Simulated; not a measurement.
**GaAs (F-43m) under uniaxial strain along [001]**

Wanted: the shifts of the zone-centre modes of GaAs (F-43m) with strain.

Main program and level: unnamed code; DFT PBE, scalar-relativistic, plane waves, PAW; PAW set soft_1.

## (1) The starting structure

It takes space group F-43m (No. 216, cubic). Conventional cell: a = 5.654 Å, b = 5.654 Å, c = 5.654 Å, α = 90.00°, β = 90.00°, γ = 90.00°. Nearest to Ga lie 4 As at 2.45 Å. Nearest to As lie 4 Ga at 2.45 Å. Farther neighbours are not listed.

Structure file:

```cif
data_structure
_symmetry_space_group_name_H-M 'F-43m'
_symmetry_Int_Tables_number 216
_cell_length_a 5.6537
_cell_length_b 5.6537
_cell_length_c 5.6537
_cell_angle_alpha 90.000
_cell_angle_beta 90.000
_cell_angle_gamma 90.000
_cell_volume 180.72
loop_
_atom_site_label
_atom_site_type_symbol
_atom_site_symmetry_multiplicity
_atom_site_Wyckoff_symbol
_atom_site_fract_x
_atom_site_fract_y
_atom_site_fract_z
_atom_site_occupancy
Ga1 Ga 4 a 0.00000 0.00000 0.00000 1
As1 As 4 c 0.25000 0.25000 0.25000 1
```

## (2) Bringing the structure to rest

The cell and atoms are relaxed, since residual forces and stress would shift the frequencies.

The input, input.yaml:

```yaml
crystal:
  lattice:
    - [0.0, 2.82685, 2.82685]
    - [2.82685, 0.0, 2.82685]
    - [2.82685, 2.82685, 0.0]
  atoms:
    - { symbol: Ga, position: [0.0, 0.0, 0.0] }
    - { symbol: As, position: [0.75, 0.75, 0.75] }
kpoints:
  mp_grid: { grid: [12, 12, 12] }
hamiltonian:
  xc: pbe
  pseudopotentials: { kind: paw, paw: { folder: soft_1 } }
scf:
  occupations: { method: gaussian, width: 0.02 }
output:
  forces: true
  stress: true
  eigenvalues: true
  write_density: true
  write_potential: true
  elf: true
  volumetric_format: npy
relax:
  adjacent_minimum: "off"
  f_tol: 0.005
  max_steps: 80
  cell: { stress_tol: 0.05 }
```

On the command line:

```bash
> dft run input.yaml --threads 4 --pin off --max-ram 10240MiB --backend cpu --events-out ev --progress --plain --runs-dir out
```

Numbers of over 12 decimals in the logs are rounded to 6 here.

The log of the run:

```text
Engine: dft, aarch64-unknown-linux-gnu
Pseudopotentials: kind: paw
Pseudopotential: Ga, paw, valence charge 13, recommended cutoff 420 eV (normal), soft_1/Ga.paw
Pseudopotential: As, paw, valence charge 15, recommended cutoff 420 eV (normal), soft_1/As.paw
Functional definition: PBE
  parameter kappa = 0.804
  parameter beta = 0.066725
  exchange = pbe_x(kappa = kappa, mu = beta*pi^2/3)
  correlation = pbe_c(beta = beta)
Crystal: 2 atoms, lattice volume = 45.179 Å³
Basis set: ecut = 420 eV, 893 PW (Γ), exchange–correlation on 54×54×54 points (8 copies of the dense FFT grid, shifted against one another)
Bands: 18, of which v1, the nominal top of the filled ones, is band 14 counted from 1 (13 counted from 0)
Symmetry: 24 space group operations
Space group: F-43m (ITA 216), of the structure as read, at distance tolerance 3.6e-5 Å
k-points: 72 of 1728 (time reversal used)
Non-local potential: Ga, projectors of the file, l = 0: 2, l = 1: 2, l = 2: 3, l = 3: 1
Non-local potential: As, projectors of the file, l = 0: 2, l = 1: 2, l = 2: 3, l = 3: 1
PAW form: soft (Blöchl's): semilocal exchange-correlation on the pseudo side does not see the compensation charge
PAW one-centre angular grid: Ga, 590 points (default); XC on 64 Gauss nodes
PAW one-centre angular grid: As, 590 points (default); XC on 64 Gauss nodes
Initial density: superposition of atomic densities (chi_scale 0.1, normalization cell, long waves kept (reshape's long-wave potential 0.00 eV rms))
Initial wavefunctions: pseudopotential atomic-orbital guess
Functional: x = pbe(κ = 0.804, μ = 0.219515), c = pbe(β = 0.066725)
SCF iter   1: F=—  HF=-8639.935733 eV  |F-HF|=—  |Δ(HF+E_count)|=         —  Δρ=4.37e-2  dr2=4.80e-1  ethr=3.10e-3  ⟨swp⟩=6.0  Hψ=6211  notcnv=0
preconditioner: auto → none  [insulator: Δε(μ)=0.521 eV  Ē_g=15.729 eV  σ=0.020 eV  W_gap=1.00  n_scr=14 (ndim 8)  ℏωp=23.4 eV  f_vac=0.001  D(μ)=0.00/eV (n_scr^D=0)  ε∞_Penn≈3.2]
SCF iter   2: F=—  HF=-8639.864176 eV  |F-HF|=—  |Δ(HF+E_count)|=   7.16e-2  Δρ=1.87e-2  dr2=8.86e-2  ethr=1.72e-3  ⟨swp⟩=2.0  Hψ=2160  notcnv=0
SCF iter   3: F=—  HF=-8639.858655 eV  |F-HF|=—  |Δ(HF+E_count)|=   5.52e-3  Δρ=6.01e-3  dr2=9.40e-3  ethr=3.16e-4  ⟨swp⟩=2.1  Hψ=2252  notcnv=0
SCF iter   4: F=—  HF=-8639.850855 eV  |F-HF|=—  |Δ(HF+E_count)|=   7.80e-3  Δρ=9.09e-4  dr2=1.30e-4  ethr=3.36e-5  ⟨swp⟩=2.7  Hψ=2306  notcnv=0
SCF iter   5: F=—  HF=-8639.850944 eV  |F-HF|=—  |Δ(HF+E_count)|=   8.85e-5  Δρ=2.39e-4  dr2=1.88e-5  ethr=4.63e-7  ⟨swp⟩=2.0  Hψ=2304  notcnv=0
SCF iter   6: F=—  HF=-8639.850943 eV  |F-HF|=—  |Δ(HF+E_count)|=   4.78e-7  Δρ=6.93e-5  dr2=1.19e-6  ethr=6.73e-8  ⟨swp⟩=2.0  Hψ=2304  notcnv=0
SCF iter   7: F=-8639.850943 eV  HF=-8639.850943 eV  |F-HF|=2.23e-8  |Δ(HF+E_count)|=   1.64e-7  Δρ=1.07e-5  dr2=3.55e-8  ethr=3.57e-10  ⟨swp⟩=9.8  Hψ=11335  notcnv=0
SCF 1 converged in 7 iterations: F = -8639.850943 eV  dr2 = 3.55e-8
  Residual-converged pass: ⟨swp⟩=1.0  Hψ=1585  notcnv=0  max |occ|·‖R‖ = 7.1e-9 eV (tolerance 1.0e-8 eV)  dr2=3.55e-8  dr2_onsite=7.65e-8  max |Δocc| = 1.7e-83
  greatest PAW one-centre occupation: 0.999 electrons in one spin orbital (limit 2), on the As atom at site 1 (counted from 0), in its partial waves of l = 2
relax step   1: F+E_penalty+E_count = -8639.85094345 eV  Δ(F+E_penalty+E_count) = +0.000e0 eV  max|allowed force component| = 2.638e-18 eV/Å  Δτ_max = 0.0000 Å  P = +3.313 GPa  Ω = 45.179 Å³  (7 SCF iters, dr2 threshold 1.00e-7 eV, accepted)
Crystal: 2 atoms, lattice volume = 46.959 Å³
Basis set: ecut = 420 eV, 941 PW (Γ), exchange–correlation on 54×54×54 points (8 copies of the dense FFT grid, shifted against one another)
Initial density: handed on by an earlier stage of this run
Initial wavefunctions: those handed on with the density
iter 1 solved again at ethr=4.81e-6 eV; its pass at ethr=3.10e-3 eV (dr2=1.35e-3 eV) is discarded
SCF iter   1: F=—  HF=-8639.871805 eV  |F-HF|=—  |Δ(HF+E_count)|=         —  Δρ=1.65e-3  dr2=1.33e-3  ethr=4.81e-6  ⟨swp⟩=2.0  Hψ=8826  notcnv=0
preconditioner: auto → none  [insulator: Δε(μ)=0.236 eV  Ē_g=15.274 eV  σ=0.020 eV  W_gap=1.00  n_scr=14 (ndim 8)  ℏωp=23.0 eV  f_vac=0.101  D(μ)=0.00/eV (n_scr^D=0)  ε∞_Penn≈3.3]
SCF iter   2: F=—  HF=-8639.871809 eV  |F-HF|=—  |Δ(HF+E_count)|=   3.51e-6  Δρ=7.07e-4  dr2=2.27e-4  ethr=4.73e-6  ⟨swp⟩=2.0  Hψ=1944  notcnv=0
SCF iter   3: F=—  HF=-8639.871882 eV  |F-HF|=—  |Δ(HF+E_count)|=   7.28e-5  Δρ=2.23e-4  dr2=1.43e-5  ethr=8.12e-7  ⟨swp⟩=2.3  Hψ=2287  notcnv=0
SCF iter   4: F=—  HF=-8639.871868 eV  |F-HF|=—  |Δ(HF+E_count)|=   1.35e-5  Δρ=5.43e-5  dr2=9.56e-7  ethr=5.10e-8  ⟨swp⟩=2.0  Hψ=2304  notcnv=0
SCF iter   5: F=-8639.871869 eV  HF=-8639.871869 eV  |F-HF|=1.47e-7  |Δ(HF+E_count)|=   1.09e-6  Δρ=1.85e-5  dr2=1.89e-7  ethr=7.14e-10  ⟨swp⟩=10.8  Hψ=12175  notcnv=0
SCF 2 converged in 5 iterations: F = -8639.871869 eV  dr2 = 1.89e-7
  Residual-converged pass: ⟨swp⟩=1.0  Hψ=1588  notcnv=0  max |occ|·‖R‖ = 7.0e-9 eV (tolerance 1.0e-8 eV)  dr2=1.89e-7  dr2_onsite=1.91e-7  max |Δocc| = 4.3e-26
relax step   2: F+E_penalty+E_count = -8639.87186905 eV  Δ(F+E_penalty+E_count) = -2.093e-2 eV  max|allowed force component| = 4.536e-18 eV/Å  Δτ_max = 0.0000 Å  P = +0.617 GPa  Ω = 46.959 Å³  energy of the carried Pulay correction = -3.656e-4 eV  (5 SCF iters, dr2 threshold 2.00e-7 eV, accepted)
Crystal: 2 atoms, lattice volume = 47.386 Å³
iter 1 solved again at ethr=2.53e-7 eV; its pass at ethr=3.10e-3 eV (dr2=7.08e-5 eV) is discarded
SCF iter   1: F=—  HF=-8639.872669 eV  |F-HF|=—  |Δ(HF+E_count)|=         —  Δρ=3.91e-4  dr2=7.26e-5  ethr=2.53e-7  ⟨swp⟩=3.3  Hψ=8569  notcnv=0
preconditioner: auto → none  [insulator: Δε(μ)=0.168 eV  Ē_g=15.247 eV  σ=0.020 eV  W_gap=1.00  n_scr=14 (ndim 8)  ℏωp=22.9 eV  f_vac=0.097  D(μ)=0.00/eV (n_scr^D=0)  ε∞_Penn≈3.3]
SCF iter   2: F=—  HF=-8639.872667 eV  |F-HF|=—  |Δ(HF+E_count)|=   1.79e-6  Δρ=1.64e-4  dr2=1.25e-5  ethr=2.53e-7  ⟨swp⟩=2.0  Hψ=1944  notcnv=0
SCF iter   3: F=—  HF=-8639.872672 eV  |F-HF|=—  |Δ(HF+E_count)|=   4.78e-6  Δρ=6.26e-5  dr2=1.20e-6  ethr=4.45e-8  ⟨swp⟩=2.0  Hψ=1945  notcnv=0
SCF iter   4: F=-8639.872671 eV  HF=-8639.872671 eV  |F-HF|=5.31e-8  |Δ(HF+E_count)|=   7.40e-7  Δρ=1.34e-5  dr2=5.98e-8  ethr=7.14e-10  ⟨swp⟩=11.7  Hψ=12312  notcnv=0
SCF 3 converged in 4 iterations: F = -8639.872671 eV  dr2 = 5.98e-8
relax step   3: F+E_penalty+E_count = -8639.87267127 eV  Δ(F+E_penalty+E_count) = -8.022e-4 eV  max|allowed force component| = 4.789e-18 eV/Å  Δτ_max = 0.0000 Å  P = +0.052 GPa  Ω = 47.386 Å³  energy of the carried Pulay correction = -4.512e-4 eV  (4 SCF iters, dr2 threshold 2.00e-7 eV, accepted)
[...]
relax step   4: F+E_penalty+E_count = -8639.87267006 eV  Δ(F+E_penalty+E_count) = +1.207e-6 eV  max|allowed force component| = 9.035e-18 eV/Å  Δτ_max = 0.0000 Å  P = +0.001 GPa  Ω = 47.426 Å³  energy of the carried Pulay correction = -4.592e-4 eV  (4 SCF iters, dr2 threshold 6.82e-9 eV, accepted)
Basis set: ecut = 420 eV, 941 PW (Γ), exchange–correlation on 60×60×60 points (8 copies of the dense FFT grid, shifted against one another)
Initial wavefunctions: pseudopotential atomic-orbital guess (no wavefunctions were taken with the density)
iter 1 solved again at ethr=3.91e-7 eV; its pass at ethr=3.10e-3 eV (dr2=1.10e-4 eV) is discarded
SCF iter   1: F=—  HF=-8639.871148 eV  |F-HF|=—  |Δ(HF+E_count)|=         —  Δρ=3.97e-4  dr2=2.34e-6  ethr=3.91e-7  ⟨swp⟩=3.0  Hψ=9293  notcnv=0
preconditioner: auto → none  [insulator: Δε(μ)=0.162 eV  Ē_g=15.249 eV  σ=0.020 eV  W_gap=1.00  n_scr=14 (ndim 8)  ℏωp=22.9 eV  f_vac=0.093  D(μ)=0.00/eV (n_scr^D=0)  ε∞_Penn≈3.3]
SCF iter   2: F=—  HF=-8639.872645 eV  |F-HF|=—  |Δ(HF+E_count)|=   1.50e-3  Δρ=2.02e-4  dr2=8.57e-7  ethr=8.37e-9  ⟨swp⟩=2.0  Hψ=1950  notcnv=0
SCF iter   3: F=—  HF=-8639.873107 eV  |F-HF|=—  |Δ(HF+E_count)|=   4.61e-4  Δρ=4.37e-5  dr2=1.35e-7  ethr=3.06e-9  ⟨swp⟩=2.0  Hψ=1944  notcnv=0
SCF iter   4: F=—  HF=-8639.873128 eV  |F-HF|=—  |Δ(HF+E_count)|=   2.14e-5  Δρ=8.57e-6  dr2=7.49e-9  ethr=4.84e-10  ⟨swp⟩=2.0  Hψ=1944  notcnv=0
SCF iter   5: F=—  HF=-8639.873129 eV  |F-HF|=—  |Δ(HF+E_count)|=   6.13e-7  Δρ=9.84e-7  dr2=2.31e-10  ethr=2.67e-11  ⟨swp⟩=2.0  Hψ=1944  notcnv=0
SCF iter   6: F=-8639.873129 eV  HF=-8639.873129 eV  |F-HF|=6.00e-11  |Δ(HF+E_count)|=   6.19e-9  Δρ=1.97e-7  dr2=1.50e-11  ethr=1.00e-12  ⟨swp⟩=4.0  Hψ=6113  notcnv=0
SCF 5 converged in 6 iterations: F = -8639.873129 eV  dr2 = 1.50e-11
relax step   5: F+E_penalty+E_count = -8639.87312884 eV  Δ(F+E_penalty+E_count) = -4.588e-4 eV  max|allowed force component| = 9.017e-18 eV/Å  Δτ_max = 0.0000 Å  P = +0.001 GPa  Ω = 47.426 Å³  stress off target by 8.47e-4 GPa  SCF on the basis re-selected at this cell (its energy is not comparable with the rows above)  (6 SCF iters)
basis re-selected at this cell: Δ(F+E_penalty+E_count) = -4.588e-4 eV, ΔP = -0.000 GPa vs the last step (what re-selecting the basis moved, of the pressure what is left beyond the Pulay correction that the steps carried, after the strain that the cell walked since its last selection, with what the two solves' SCF thresholds leave and, on support functions, any second-order correction that the steps lacked; it is no measure of the basis error at this ecutwfc). The dense FFT grid was sized anew with the basis: this SCF ran on 30×30×30 points, the steps before it on 27×27×27, so part of this shift can come from that change (see relax.cell in the input reference). [rest of the remark cut]
SCF converged after 6 iterations
Free energy (F): -8639.873129 eV
Harris-Foulkes:  -8639.873129 eV  (|F-HF|=6.00e-11)
Internal energy: -8639.873129 eV  (E = F + TS)
E sigma→0 (E₀):  -8639.873129 eV
Fermi energy:    7.374947 eV
--- Per-component energies (eV) ---
  E_band       = -334.453525
  E_kinetic    = 208.616799
  E_local      = -3728.551953  (includes V_loc(G=0)·N_el)
  E_nonlocal   = -486.473316
  E_hartree    = 2159.992160
  E_xc         = -133.350007
  E_vxc        = -129.210230  (∫ρ·V_xc dr)
  E_paw        = -4004.680578  (= ΣΔE_a)
  E_vpaw       = -518.818861  (= ΣTr[D̂ρ^β])
  E_aug_tail   = -0.000233  (compensation charges beyond the density's cutoff)
  E_ewald      = -2655.426001
  E_smearing   = -0.000000  (= −TS)
  E_closure    = 0.000000  (closes the sum)
  Σ components = -8639.873129   (vs F -8639.873129, Δ=0.00e0)
--- Forces (eV/Å), atoms counted from 1 ---
  atom   1  Ga    -0.00000000    -0.00000000    -0.00000000
  atom   2  As     0.00000000     0.00000000     0.00000000
  max |Σ_I F_I| component: 1.48e-17 eV/Å
--- Stress (GPa, compression-positive) ---
        0.000847       0.000000       0.000000
       -0.000000       0.000847       0.000000
        0.000000       0.000000       0.000847
  P = ⅓ Tr σ = 0.0008 GPa (0.008 kbar)
--- Band table (eV; the first three rows and the last of 72) ---
  k-point 0: bands = [... 10 lower, -5.0960, 7.2929, 7.2929, 7.2929, 7.4543, 11.0194, 11.0194, 11.0194]
  k-point 1: bands = [... 10 lower, -5.0199, 6.0126, 7.1884, 7.1884, 8.4032, 11.1447, 11.1773, 11.1773]
  k-point 2: bands = [... 10 lower, -4.7982, 4.5938, 6.9405, 6.9405, 8.7317, 11.5350, 11.5350, 11.8328]
  k-point 71: bands = [... 10 lower, -2.7578, 0.8730, 3.9856, 4.1772, 11.6894, 11.9908, 12.5541, 13.3222]
--- Relaxed structure (4 steps of the walk, 4 accepted, 1 SCFs on fresh bases) ---
  F+E_penalty+E_count = -8639.87312884 eV   max|allowed force component| = 9.017e-18 eV/Å   (the final SCF, on the basis selected at the relaxed cell)
  cell:  # Å, volume = 47.4256 Å³
    - [0, 2.872947, 2.872947]
    - [2.872947, 0, 2.872947]
    - [2.872947, 2.872947, 0]
  atoms:
    - { symbol: Ga, position: [0, 0, 0] }
    - { symbol: As, position: [0.750000, 0.750000, 0.750000] }
```

Wall time 7.3 s (4 threads of Arm Neoverse V2, shared host); peak memory 0.44 GiB.

Relaxation path:

```tsv
step	energy less that of the first step (eV)	largest force component (eV/Å)	pressure (GPa)	volume (Å³)
1	0.0000	0.0000	3.31	45.18
2	-0.0209	0.0000	0.62	46.96
3	-0.0217	0.0000	0.05	47.39
4	-0.0217	0.0000	0.00	47.43
5*	-0.0222	0.0000	0.00	47.43
```

Relaxation steps marked * repeat the geometry before them on a plane-wave basis chosen anew for their cell, so energy and pressure can jump there.

Forces are held to the 24 operations that the run works with; a distortion that breaks them can't arise in this run.

```tsv
conventional cell, symmetrised	before	after	change
a (Å)	5.654	5.746	+1.6 %
b (Å)	5.654	5.746	+1.6 %
c (Å)	5.654	5.746	+1.6 %
volume (Å³/atom)	22.59	23.71	+5.0 %
```

The relaxed structure:

```xyz
2
Lattice="0.0000 2.8729 2.8729 2.8729 0.0000 2.8729 2.8729 2.8729 0.0000" Properties=species:S:1:pos:R:3 pbc="T T T"
Ga    0.0000    0.0000    0.0000
As    4.3094    4.3094    4.3094
```

Numbers from this step:

| Quantity | Value |
| --- | --- |
| pressure | 8.47e-4 GPa |
| gap on the k-mesh | 0.1614 eV |
| volume per atom | 23.71 Å³ |

Electrostatic potential energy in the ac plane of a cell with a along [110], b along [-110] and c along [001] of the cube at fractional y = 0.000, with atoms of Ga and As within 0.2 Å of it. With pseudopotentials it is smooth inside the atoms' cores, unlike the true potential.

Ten even steps from '_' (-8 eV) to '@' (41 eV), each cell a mean:
```
@@**..::--------::..**@@%%::..----------..--%%
--....------------....--::..::----------::..::
..::::------------::......::--------------::..
----------------------------------------------
----------------------------------------------
----------------------------------------------
----------------------------------------------
----------------------------------------------
----------::::------------------::::::--------
------::________::------------..______..------
------____----__..----------::__..--..__::----
----::__::%%%%::__::--------..__++@@++__..----
::::::__..****..__::::::::::..__==##==__..::::
....::..________..::........::____..____::....
##--..::......::::..--##++....::..__..::....**
@@##..::--------::..##@@@@--..--------::..--@@
```
Columns run along a (8.1 Å; values clipped at the 3rd and 97th percentile), rows up along c (5.7 Å), edges of the conventional cell, whose origin can differ from the input's. Atoms in or near the plane, at fractional coordinates: Ga at (0.50, 0.00), Ga at (0.00, 0.00), As at (0.75, 0.25), As at (0.25, 0.25).

ELF in the ac plane of a cell with a along [110], b along [-110] and c along [001] of the cube at fractional y = 0.000, with atoms of Ga and As within 0.2 Å of it. It is the smooth field of the valence electrons, not physical close to the nuclei.

Ten even steps from '0' (0.01) to '9' (0.75), each cell a mean:
```
01333333331002343334320
22321001232223321012332
33310000233333210001233
32200000023332100000123
11000000001111000000011
00000000000000000000000
00001111000000001110000
00013553100000124542100
00257887420001367876310
01478778741002678787620
13676446763115775357741
25884115885237872127863
35996226995347983138974
34798668974335997679953
02489889842013699899631
10357777530102467776420
```
Columns run along a (8.1 Å), rows up along c (5.7 Å), edges of the conventional cell, whose origin can differ from the input's. Atoms in or near the plane, at fractional coordinates: Ga at (0.50, 0.00), Ga at (0.00, 0.00), As at (0.75, 0.25), As at (0.25, 0.25).

Valence density in the ac plane of a cell with a along [110], b along [-110] and c along [001] of the cube at fractional y = 0.000, with atoms of Ga and As within 0.2 Å of it. It is the smooth field of the valence electrons, not physical close to the nuclei.

Values in e/Å³, 9 rows by 16 columns, each cell a mean:
```
11  1  0  0  0  0  0  6 11  1  0  0  0  0  0  6
 0  0  0  0  0  0  0  0  0  0  0  0  0  0  0  0
 0  0  0  0  0  0  0  0  0  0  0  0  0  0  0  0
 0  0  0  0  0  0  0  0  0  0  0  0  0  0  0  0
 0  0  0  0  0  0  0  0  0  0  0  0  0  0  0  0
 0  0  0  1  2  0  0  0  0  0  0  1  2  0  0  0
 0  0  1 14 24  2  0  0  0  0  1 14 24  2  0  0
 1  0  1  3  5  1  0  1  1  0  1  3  5  1  0  1
19  1  0  0  0  0  1 11 19  1  0  0  0  0  1 11
```
Columns run along a (8.1 Å), rows up along c (5.7 Å), edges of the conventional cell, whose origin can differ from the input's. Atoms in or near the plane, at fractional coordinates: Ga at (0.50, 0.00), Ga at (0.00, 0.00), As at (0.75, 0.25), As at (0.25, 0.25).

In this step the volume went from 22.59 to 23.71 Å³/atom.

## (3) Tight relaxation

Phonons need small forces and stress, so the relaxation is finished with tight tolerances on 12×12×12 k points.

input.yaml, the sections that differ from step 2:

```yaml
crystal:
  lattice:
    - [0.0, 2.8729471804, 2.8729471804]
    - [2.8729471804, 0.0, 2.8729471804]
    - [2.8729471804, 2.8729471804, 0.0]
  atoms:
    - { symbol: Ga, position: [0.0, 0.0, 0.0] }
    - { symbol: As, position: [0.75, 0.75, 0.75] }
output:
  forces: true
  stress: true
  eigenvalues: true
relax:
  adjacent_minimum: "off"
  f_tol: 0.001
  max_steps: 60
  cell: { stress_tol: 0.01 }
# kpoints, hamiltonian, scf: as in step 2
```

The log of the run:

```text
[...]
Crystal: 2 atoms, lattice volume = 47.426 Å³
Basis set: ecut = 420 eV, 941 PW (Γ), exchange–correlation on 60×60×60 points (8 copies of the dense FFT grid, shifted against one another)
Bands: 18, of which v1, the nominal top of the filled ones, is band 14 counted from 1 (13 counted from 0)
Symmetry: 24 space group operations
[...]
k-points: 72 of 1728 (time reversal used)
[...]
k-point 71: bands = [... 10 lower, -2.7578, 0.8730, 3.9856, 4.1772, 11.6894, 11.9908, 12.5541, 13.3222]
--- Relaxed structure (1 steps of the walk, 1 accepted, 1 SCFs on fresh bases) ---
[...]
cell:  # Å, volume = 47.4256 Å³
    - [0.0, 2.8729471804, 2.8729471804]
    - [2.8729471804, 0.0, 2.8729471804]
    - [2.8729471804, 2.8729471804, 0.0]
  atoms:
    - { symbol: Ga, position: [0.0, 0.0, 0.0] }
    - { symbol: As, position: [0.75, 0.75, 0.75] }
[key lines of the parts left out:]
SCF converged after 6 iterations
Free energy (F): -8639.873129 eV
Fermi energy:    7.374946 eV
P = ⅓ Tr σ = 0.0009 GPa (0.009 kbar)
```

Elapsed: 3.1 s, on 4 threads; peak memory 0.42 GiB; 11 s of CPU time.

Little changed from the start: no atom moved by 0.005 Å and no cell edge by 0.1 %.

This step gave:

```
pressure : 8.57e-4 GPa
```

The forces vanish by symmetry and the pressure is 0.001 GPa, within the tolerances set. The cell now holds 23.71 Å³/atom.

[end of part 1 of 2]

[Logs are printed without paths, hosts, clocks, repeated set-up lines and the standing remarks that a program may print on its own settings, such as how far it seeks lower states.]

[Hosts, paths, dates, database ids (printed as entryN), source tags and the programs' standing remarks are cut or masked in the printed files.]
